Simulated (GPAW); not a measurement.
```cif
data_mgse
_symmetry_space_group_name_H-M 'F-43m'
_symmetry_Int_Tables_number 216
_cell_length_a 5.9379
_cell_length_b 5.9379
_cell_length_c 5.9379
_cell_angle_alpha 90.000
_cell_angle_beta 90.000
_cell_angle_gamma 90.000
_cell_volume 209.36
loop_
_atom_site_label
_atom_site_type_symbol
_atom_site_symmetry_multiplicity
_atom_site_Wyckoff_symbol
_atom_site_fract_x
_atom_site_fract_y
_atom_site_fract_z
_atom_site_occupancy
Mg1 Mg 4 a 0.00000 0.00000 0.00000 1
Se1 Se 4 d 0.25000 0.25000 0.75000 1
_calc_subject 'Quasiparticle gap of MgSe (F-43m) in GPAW'
_calc_method 'DFT, LDA, plane waves, PAW (and 1 further level or step)'
_calc_program 'GPAW 26.7.0'
_calc_settings_of_one_run 'cutoff 450 eV, GPAW PAW setups 1.2.1 data release, 4×4×4 k-mesh, nbands 176'
_calc_cost '3 runs, 41 s in all on 4 MPI ranks of Arm Neoverse V1, shared host (the runs of this entry)'
_calc_notes 'The cell and positions are those that the Materials Project relaxed with its own functionals (PBE, PBE+U or r2SCAN), kept fixed. This is not the form that MgSe usually takes at ambient conditions. Limits: no spin-orbit coupling. Bands and cutoff are finite, so the gap is not at the basis limit. The miss can reach some tenths of an eV and take either sign; the mesh is an error of its own. The 4×4×4 mesh is coarse for this cell, which bears on the long-range parts of exchange and screening.'
_calc_lda_gap '2.41 eV, direct'
_calc_g0w0_gap_on_the_mesh '3.98 eV'
_calc_gw_settings '4×4×4 mesh, 166 bands, screening to 125 eV, Godby-Needs plasmon pole'
_calc_known_limits 'not at the basis limit; no spin-orbit coupling; coarse k mesh'
```

[Paths, hosts, dates, memory and timing lines, banners, echoed tables and standing remarks are left out of the program output.]

[Logs are printed without paths, hosts, clocks, repeated set-up lines and the standing remarks that a program may print on its own settings, such as how far it seeks lower states.]

[Runs of the session that timed out or met a known fault of the program may be left out.]

[Hosts, paths, dates, database ids (printed as entryN), source tags and the programs' standing remarks are cut or masked in the printed files.]
